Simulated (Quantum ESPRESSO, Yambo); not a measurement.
BaZrO3 (Pm-3m), treated twice.

```xyz
5
Lattice="4.1913 0.0000 0.0000 0.0000 4.1913 0.0000 0.0000 0.0000 4.1913" Properties=species:S:1:pos:R:3 pbc="T T T"
Ba    0.0000    0.0000    0.0000
Zr    2.0957    2.0957    2.0957
O     0.0000    2.0957    2.0957
O     2.0957    0.0000    2.0957
O     2.0957    2.0957    0.0000
```

The cell and positions come from the Crystallography Open Database and are kept as given unless a step says otherwise. Spin-orbit coupling is left out unless a run names it.

The first (Yambo, one-shot COHSEX on PBE, norm-conserving files, 4×4×4 mesh, 145 bands, screening to 136.1 eV, static) moved the gap on the mesh from 3.22 eV to 5.19 eV.

Question: What gap does the second give (Yambo, one-shot Hartree-Fock on PBE, norm-conserving files, 4×4×4 mesh, 145 bands, static)?

13.62 eV, that is +8.43 eV from the first. Without screening, exchange opens the gap far too much.

The 4×4×4 mesh is coarse for this cell, which bears on the long-range parts of exchange and screening.

This is the ideal cubic cell; many perovskites, halides above all, are cubic only on average, and local tilts or off-centring can widen the gap.

Wall times in the study that this comes from, which may hold more runs than are used here (BaZrO3, 5 atoms, cutoff 72 Ry), all on 4 MPI ranks of Arm Neoverse V2, shared host:

| program | run | level | k-mesh | bands | screening cutoff | wall time |
| --- | --- | --- | --- | --- | --- | --- |
| Quantum ESPRESSO's pw.x | SCF | PBE | 6×6×6 | – | – | 15 s |
| Quantum ESPRESSO's pw.x | states at fixed density | PBE | 4×4×4 | 327 | – | 59 s |

Each time is that of one step. Some steps read the files of earlier runs, which need not all be listed here.

[Paths, hosts, dates, memory and timing lines, banners, echoed tables and standing remarks are left out of the program output.]

[Logs are printed without paths, hosts, clocks, repeated set-up lines and the standing remarks that a program may print on its own settings, such as how far it seeks lower states.]

[Runs of the session that timed out or met a known fault of the program may be left out.]

[Hosts, paths, dates, database ids (printed as entryN), source tags and the programs' standing remarks are cut or masked in the printed files.]

[This study's Quantum ESPRESSO runs used version 7.5.]
